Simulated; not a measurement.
**Bands by layer and vacuum level of the (001) face of hcp Hf (6-atom slab)**

How far below the vacuum do the levels of the (001) face of hcp Hf (6-atom slab) lie, and where along the normal do they sit? Spin–orbit coupling is left out of the bands unless a step names it.

Main program and level: unnamed code; DFT, PBEsol, plane-wave PAW, default files, scalar-relativistic.

### 1. The starting structure

Symmetry: P6_3/mmc, No. 194, hexagonal system. The conventional cell has a = 3.197 Å, b = 3.197 Å, c = 5.058 Å, α = 90.00°, β = 90.00°, γ = 120.00°. Nearest to Hf lie 12 Hf at 3.13 to 3.20 Å.

As a file:

```cif
data_structure
_symmetry_space_group_name_H-M 'P6_3/mmc'
_symmetry_Int_Tables_number 194
_cell_length_a 3.1967
_cell_length_b 3.1967
_cell_length_c 5.0578
_cell_angle_alpha 90.000
_cell_angle_beta 90.000
_cell_angle_gamma 120.000
_cell_volume 44.76
loop_
_atom_site_label
_atom_site_type_symbol
_atom_site_symmetry_multiplicity
_atom_site_Wyckoff_symbol
_atom_site_fract_x
_atom_site_fract_y
_atom_site_fract_z
_atom_site_occupancy
Hf1 Hf 2 c 0.66667 0.33333 0.75000 1
```

### 2. The crystal that the slab is cut from

The crystal itself, as given and without relaxation, is the reference for what the surface changes.

File input.yaml:

```yaml
crystal:
  lattice:
    - [3.1967, 0.0, 0.0]
    - [-1.59835, 2.7684234083, 0.0]
    - [0.0, 0.0, 5.0578]
  atoms:
    - { symbol: Hf, position: [0.6666666667, 0.3333333333, 0.75] }
    - { symbol: Hf, position: [0.3333333333, 0.6666666667, 0.25] }
kpoints:
  mp_grid: { grid: [12, 12, 6] }
scf:
  occupations: { method: fermi_dirac, width: 0.05 }
  n_extra_bands: 4
hamiltonian:
  xc: pbesol
  pseudopotentials: { kind: paw }
output:
  forces: true
  stress: true
```

Started as:

```
> dft run input.yaml --threads 4 --pin off --max-ram 12288MiB --backend cpu --events-out ev --progress --plain --runs-dir out
```

Numbers of over 12 decimals in the logs are rounded to 6 here.

Log:

```text
scf.n_extra_bands = 4 over 26 filled bands (N_el = 52.0): the run solves 30 bands
Engine: dft, aarch64-unknown-linux-gnu
Pseudopotentials: kind: paw
Pseudopotential: Hf, paw, valence charge 26, recommended cutoff 420 eV (normal), Hf.paw
Functional definition: PBEsol
  exchange = pbesol_x
  correlation = pbesol_c
Crystal: 2 atoms, lattice volume = 44.761 Å³
Basis set: ecut = 420 eV, 881 PW (Γ), exchange–correlation on 48×48×72 points (8 copies of the dense FFT grid, shifted against one another)
Bands: 30, of which v1, the nominal top of the filled ones, is band 26 counted from 1 (25 counted from 0)
Symmetry: 24 space group operations
Space group: P63/mmc (ITA 194), of the structure as read, at distance tolerance 3.6e-5 Å
k-points: 76 of 864
Non-local potential: Hf, projectors of the file, l = 0: 3, l = 1: 2, l = 2: 2, l = 3: 3
PAW form: soft (Blöchl's): semilocal exchange-correlation on the pseudo side does not see the compensation charge
PAW frozen core: Hf, regenerated for the run's functional, and the local potential with it (the file was generated under x = pbe(κ = 0.804, μ = 0.219515), c = pbe(β = 0.066725))
PAW one-centre angular grid: Hf, 590 points (default); XC on 64 Gauss nodes
Initial density: superposition of atomic densities (neutral atoms: chi_scale 0, normalization atom), corrected by the library's trained network
Initial wavefunctions: pseudopotential atomic-orbital guess
Functional: x = pbesol(κ = 0.804, μ = 0.123457), c = pbesol(β = 0.046)
SCF iter   1: F=—  HF=-31196.036754 eV  |F-HF|=—  |Δ(HF+E_count)|=         —  Δρ=2.96e-3  dr2=1.81e-3  ethr=1.77e-3  ⟨swp⟩=3.8  Hψ=7351  notcnv=0
preconditioner: auto → Kerker (q_TF=auto, 2.797 Å⁻¹)  [metal: Δε(μ)=0.044 eV  Ē_g=16.460 eV  σ=0.050 eV  W_gap=0.22  n_scr=22 (ndim 8)  ℏωp=38.5 eV  f_vac=0.000  D(μ)=1.66/eV (n_scr^D=22)]
SCF iter   2: F=—  HF=-31196.037198 eV  |F-HF|=—  |Δ(HF+E_count)|=   4.44e-4  Δρ=1.76e-3  dr2=6.34e-4  ethr=3.48e-6  ⟨swp⟩=2.1  Hψ=4660  notcnv=0
SCF iter   3: F=—  HF=-31196.037394 eV  |F-HF|=—  |Δ(HF+E_count)|=   1.96e-4  Δρ=6.00e-4  dr2=1.32e-4  ethr=1.22e-6  ⟨swp⟩=2.1  Hψ=3524  notcnv=0
SCF iter   4: F=—  HF=-31196.037344 eV  |F-HF|=—  |Δ(HF+E_count)|=   5.04e-5  Δρ=1.62e-4  dr2=8.64e-6  ethr=2.53e-7  ⟨swp⟩=2.0  Hψ=4198  notcnv=0
SCF iter   5: F=—  HF=-31196.037361 eV  |F-HF|=—  |Δ(HF+E_count)|=   1.77e-5  Δρ=2.93e-5  dr2=3.12e-7  ethr=1.66e-8  ⟨swp⟩=2.0  Hψ=4255  notcnv=0
SCF iter   6: F=-31196.037361 eV  HF=-31196.037361 eV  |F-HF|=6.54e-8  |Δ(HF+E_count)|=   1.20e-7  Δρ=1.58e-5  dr2=8.56e-8  ethr=1.92e-10  ⟨swp⟩=5.2  Hψ=10007  notcnv=0
SCF 1 converged in 6 iterations: F = -31196.037361 eV  dr2 = 8.56e-8
  greatest PAW one-centre occupation: 0.998 electrons in one spin orbital (limit 2), on the Hf atom at site 1 (counted from 0), in its partial waves of l = 0
SCF converged after 6 iterations
Free energy (F): -31196.037361 eV
Harris-Foulkes:  -31196.037361 eV  (|F-HF|=6.54e-8)
Internal energy: -31196.023429 eV  (E = F + TS)
E sigma→0 (E₀):  -31196.030395 eV
Entropy (-TS):   -0.013932 eV (-6.966 meV/atom)
Fermi energy:    19.746624 eV
--- Per-component energies (eV) ---
  E_band       = 64.842703
  E_kinetic    = 848.486342
  E_local      = -10157.412232  (includes V_loc(G=0)·N_el)
  E_nonlocal   = -2477.476520
  E_hartree    = 4772.435542
  E_xc         = -595.244053
  E_vxc        = -531.567309  (∫ρ·V_xc dr)
  E_paw        = -13614.594459  (= ΣΔE_a)
  E_vpaw       = 2837.967229  (= ΣTr[D̂ρ^β])
  E_aug_tail   = -0.000003  (compensation charges beyond the density's cutoff)
  E_ewald      = -9974.720229
  E_core_change = 2.502183  (= ΣΔE_core)
  E_smearing   = -0.013932  (= −TS)
  E_closure    = 0.000000  (closes the sum)
  Σ components = -31196.037361   (vs F -31196.037361, Δ=0.00e0)
--- Forces (eV/Å), atoms counted from 1 ---
  atom   1  Hf     0.00000000     0.00000000     0.00000000
  atom   2  Hf    -0.00000000    -0.00000000    -0.00000000
  max |Σ_I F_I| component: 3.70e-17 eV/Å
--- Stress (GPa, compression-positive) ---
       -3.733685       0.000000      -0.000000
        0.000000      -3.733685      -0.000000
       -0.000000      -0.000000      -3.650632
  P = ⅓ Tr σ = -3.7060 GPa (-37.060 kbar)
```

Run time: 1.7 s. Hardware: 4 threads of Arm Neoverse V1, shared host; peak memory 0.38 GiB; 4.9 s of CPU time.

The column dr2 measures how far the density is from self-consistency, as an energy; F and HF (Harris–Foulkes) agree once it is small.

This step gave:

```
free energy             : -31196.0374 eV
energy at zero smearing : -31196.0304 eV
smearing term TS        : 0.01393 eV
Fermi energy            : 19.75 eV
symmetry operations     : 24
pressure                : -3.706 GPa
```

At this lattice the functional leaves a pressure of -3.7 GPa, which narrows the bands against the functional's own equilibrium.

The run ends at a pressure of -3.71 GPa.

### 3. Relaxation

System of this step: Hf. The cell holds 6 atoms: 6 Hf. Cell: a = 3.197 Å, b = 3.197 Å, c = 26.645 Å, α = 90.0°, β = 90.0°, γ = 120.0°. It derives from Hf. How the cell was made: stoichiometric; both faces alike. Regions: L1, 1 atom (1 Hf); L2, 1 atom (1 Hf); L3, 1 atom (1 Hf); mid, 1 atom (1 Hf); rest, 2 atoms (2 Hf). Vacuum lies along c.

The cut or typed positions aren't at rest, and spectra shift with geometry, so the relaxation comes first. 2 atoms are held to stand for the bulk.

File input.yaml:

```yaml
crystal:
  lattice:
    - [3.1967, 0.0, 0.0]
    - [-1.59835, 2.7684234083, 0.0]
    - [0.0, 0.0, 26.6445]
  atoms:
    - { symbol: Hf, position: [0.333333333, 0.666666667, 0.737281615] }
    - { symbol: Hf, position: [0.666666667, 0.333333333, 0.642368969] }
    - { symbol: Hf, position: [0.333333333, 0.666666667, 0.547456323] }
    - { symbol: Hf, position: [0.666666667, 0.333333333, 0.452543677] }
    - { symbol: Hf, position: [0.333333333, 0.666666667, 0.357631031] }
    - { symbol: Hf, position: [0.666666667, 0.333333333, 0.262718385] }
kpoints:
  mp_grid: { grid: [12, 12, 1] }
scf:
  occupations: { method: fermi_dirac, width: 0.05 }
  n_extra_bands: 8
hamiltonian:
  xc: pbesol
  pseudopotentials: { kind: paw }
output:
  forces: true
  write_potential: true
  volumetric_format: []
relax:
  f_tol: 0.03
  max_steps: 45
  constraints: [{ sites: [2, 3] }]
```

Log:

```text
[...]
Crystal: 6 atoms, lattice volume = 235.799 Å³
Basis set: ecut = 420 eV, 4661 PW (Γ), exchange–correlation on 48×48×360 points (8 copies of the dense FFT grid, shifted against one another)
Bands: 86, of which v1, the nominal top of the filled ones, is band 78 counted from 1 (77 counted from 0)
Symmetry: 12 space group operations
[...]
k-points: 19 of 144
[...]
SCF iter   1: F=—  HF=-93586.092328 eV  |F-HF|=—  |Δ(HF+E_count)|=         —  Δρ=1.19e-2  dr2=1.73e1  ethr=1.77e-3  ⟨swp⟩=5.2  Hψ=5091  notcnv=0
[...]
SCF iter   6: F=-93585.861369 eV  HF=-93585.861342 eV  |F-HF|=2.69e-5  |Δ(HF+E_count)|=   1.50e-5  Δρ=8.41e-5  dr2=1.60e-5  ethr=1.44e-8  ⟨swp⟩=12.3  Hψ=21779  notcnv=0
SCF 1 converged in 6 iterations: F = -93585.861369 eV  dr2 = 1.60e-5
[...]
relax step   1: F+E_penalty+E_count = -93585.86136906 eV  Δ(F+E_penalty+E_count) = +0.000e0 eV  max|allowed force component| = 8.357e-1 eV/Å  Δτ_max = 0.0000 Å  (6 SCF iters, dr2 threshold 2.25e-5 eV, accepted)
[...]
iter 1 solved again at ethr=1.13e-3 eV; its pass at ethr=3.10e-3 eV (dr2=1.76e0 eV) is discarded
[...]
SCF iter   7: F=-93586.008564 eV  HF=-93586.008568 eV  |F-HF|=4.19e-6  |Δ(HF+E_count)|=   1.41e-5  Δρ=3.93e-5  dr2=1.17e-5  ethr=2.80e-8  ⟨swp⟩=13.7  Hψ=20405  notcnv=0
SCF 2 converged in 7 iterations: F = -93586.008564 eV  dr2 = 1.17e-5
relax step   2: F+E_penalty+E_count = -93586.00856367 eV  Δ(F+E_penalty+E_count) = -1.472e-1 eV  max|allowed force component| = 6.284e-1 eV/Å  Δτ_max = 0.1946 Å  (7 SCF iters, dr2 threshold 4.36e-5 eV, accepted)
SCF iter   1: F=—  HF=-93586.094511 eV  |F-HF|=—  |Δ(HF+E_count)|=         —  Δρ=4.98e-3  dr2=1.13e0  ethr=1.66e-3  ⟨swp⟩=3.8  Hψ=2721  notcnv=0
[...]
SCF iter   6: F=-93586.049039 eV  HF=-93586.049046 eV  |F-HF|=6.65e-6  |Δ(HF+E_count)|=   2.58e-5  Δρ=3.94e-5  dr2=1.57e-5  ethr=1.58e-8  ⟨swp⟩=12.9  Hψ=20110  notcnv=0
SCF 3 converged in 6 iterations: F = -93586.049039 eV  dr2 = 1.57e-5
relax step   3: F+E_penalty+E_count = -93586.04903934 eV  Δ(F+E_penalty+E_count) = -4.048e-2 eV  max|allowed force component| = 1.292e-1 eV/Å  Δτ_max = 0.0783 Å  (6 SCF iters, dr2 threshold 2.47e-5 eV, accepted)
[...]
relax step   4: F+E_penalty+E_count = -93586.05122590 eV  Δ(F+E_penalty+E_count) = -2.187e-3 eV  max|allowed force component| = 9.150e-3 eV/Å  Δτ_max = 0.0128 Å  (6 SCF iters, dr2 threshold 1.04e-6 eV, accepted)
[...]
SCF iter   2: F=-93586.051226 eV  HF=-93586.051226 eV  |F-HF|=9.26e-8  |Δ(HF+E_count)|=   1.17e-6  Δρ=4.00e-6  dr2=5.39e-8  ethr=6.41e-11  ⟨swp⟩=9.6  Hψ=15714  notcnv=0
SCF 5 converged in 2 iterations: F = -93586.051226 eV  dr2 = 5.39e-8
relax step   5: F+E_penalty+E_count = -93586.05122605 eV  Δ(F+E_penalty+E_count) = -1.527e-7 eV  max|allowed force component| = 9.330e-3 eV/Å  Δτ_max = 0.0000 Å  (2 SCF iters, accepted)
NSCF: frozen V_eff on 19 k-points
the band table was solved once a step of the walk had ended and its energy, with any forces and stress, was formed, with the checks that follow a solve (7119 applications of the Hamiltonian). They found nothing against the state; the energy, forces and stress were not computed again (output.eigenvalues in the input reference)
WARN: The output density's exchange-correlation potential varies sharply where the density is thin. Do not read a vacuum level from v_tot or v_xc, or from such a field of the output density. On a cell that repeats whose density bears no net charge and no dipole along the vacuum's axis use v_es (v_loc + v_h of the components); under efield.dipole_correction with no amplitude use v_es + v_field, which holds any externa [...]
SCF converged after 2 iterations
Free energy (F): -93586.051226 eV
[...]
Internal energy: -93585.995428 eV  (E = F + TS)
E sigma→0 (E₀):  -93586.023327 eV
Entropy (-TS):   -0.055798 eV (-9.300 meV/atom)
Fermi energy:    9.404831 eV
[...]
--- Forces (eV/Å), atoms counted from 1 ---
  atom   1  Hf     0.00000000    -0.00000000     0.00932976
  atom   2  Hf     0.00000000     0.00000000    -0.00782747
  atom   3  Hf    -0.00000000    -0.00000000    -0.31029511
  atom   4  Hf     0.00000000     0.00000000     0.31029511
  atom   5  Hf     0.00000000    -0.00000000     0.00782747
  atom   6  Hf    -0.00000000     0.00000000    -0.00932976
  max |Σ_I F_I| component: 7.40e-17 eV/Å
--- Band table (eV; the first three rows and the last of 19) ---
  k-point 0: bands = [... 74 lower, 9.8523, 9.8571, 10.3198, 10.3592, 10.3592, 10.3622, 10.3622, 10.4857, ... 4 higher]
  k-point 1: bands = [... 74 lower, 9.6155, 9.7370, 9.9234, 10.1454, 10.1632, 10.4442, 10.4948, 10.5320, ... 4 higher]
  k-point 2: bands = [... 74 lower, 9.1055, 9.2458, 9.5184, 9.6327, 9.6863, 10.1362, 10.4003, 10.6344, ... 4 higher]
  k-point 18: bands = [... 74 lower, 8.0337, 8.2672, 8.2672, 9.3508, 9.3508, 9.5690, 9.5690, 9.6061, ... 4 higher]
--- Relaxed structure (5 steps of the walk, 5 accepted, 0 SCFs on fresh bases) ---
  F+E_penalty+E_count = -93586.05122605 eV   max|allowed force component| = 9.330e-3 eV/Å
  atoms:
    - { symbol: Hf, position: [0.333333, 0.666667, 0.730159] }
    - { symbol: Hf, position: [0.666667, 0.333333, 0.642773] }
    - { symbol: Hf, position: [0.333333, 0.666667, 0.547456323] }
    - { symbol: Hf, position: [0.666667, 0.333333, 0.452543677] }
    - { symbol: Hf, position: [0.333333, 0.666667, 0.357227] }
    - { symbol: Hf, position: [0.666667, 0.333333, 0.269841] }
```

Elapsed: 29 s, on 4 threads; peak memory 0.9 GiB.

The steps of the relaxation:

```tsv
step	energy less that of the first step (eV)	largest force component (eV/Å)
1	0.0000	0.8357
2	-0.1472	0.6284
3	-0.1877	0.1292
4	-0.1899	0.0092
5	-0.1899	0.0093
```

Forces are held to the 12 operations that the run works with; a distortion that breaks them can't arise in this run.

The atoms that moved most (Å):

```tsv
atom	dx	dy	dz	length
Hf6	0.000	0.000	0.190	0.190
Hf1	0.000	0.000	-0.190	0.190
Hf5	0.000	0.000	-0.011	0.011
Hf2	0.000	0.000	0.011	0.011
```

Final coordinates:

```xyz
6
Lattice="3.1967 0.0000 0.0000 -1.5984 2.7684 0.0000 0.0000 0.0000 26.6445" Properties=species:S:1:pos:R:3
Hf    0.0000    1.8456   19.4547
Hf    1.5984    0.9228   17.1264
Hf    0.0000    1.8456   14.5867
Hf    1.5984    0.9228   12.0578
Hf    0.0000    1.8456    9.5181
Hf    1.5984    0.9228    7.1898
```

This step gave:

```
free energy               : -93586.0512 eV
energy at zero smearing   : -93586.0233 eV
smearing term TS          : 0.05580 eV
Fermi energy              : 9.405 eV
symmetry operations       : 12
work function, upper face : 4.413 eV
work function, lower face : 4.413 eV
```

The relaxation ends 32 meV an atom lower, with a largest force component of 0.0093 eV/Å on the free atoms.

(Part 1 of 3 ends here.)

[Logs are printed without paths, hosts, clocks, repeated set-up lines and the standing remarks that a program may print on its own settings, such as how far it seeks lower states.]

[Hosts, paths, dates, database ids (printed as entryN), source tags and the programs' standing remarks are cut or masked in the printed files.]

[Maps of the electrostatic potential energy from the program leave out the sawtooth potential of an applied field or a dipole correction, so their vacuum need not be flat; work functions include it.]
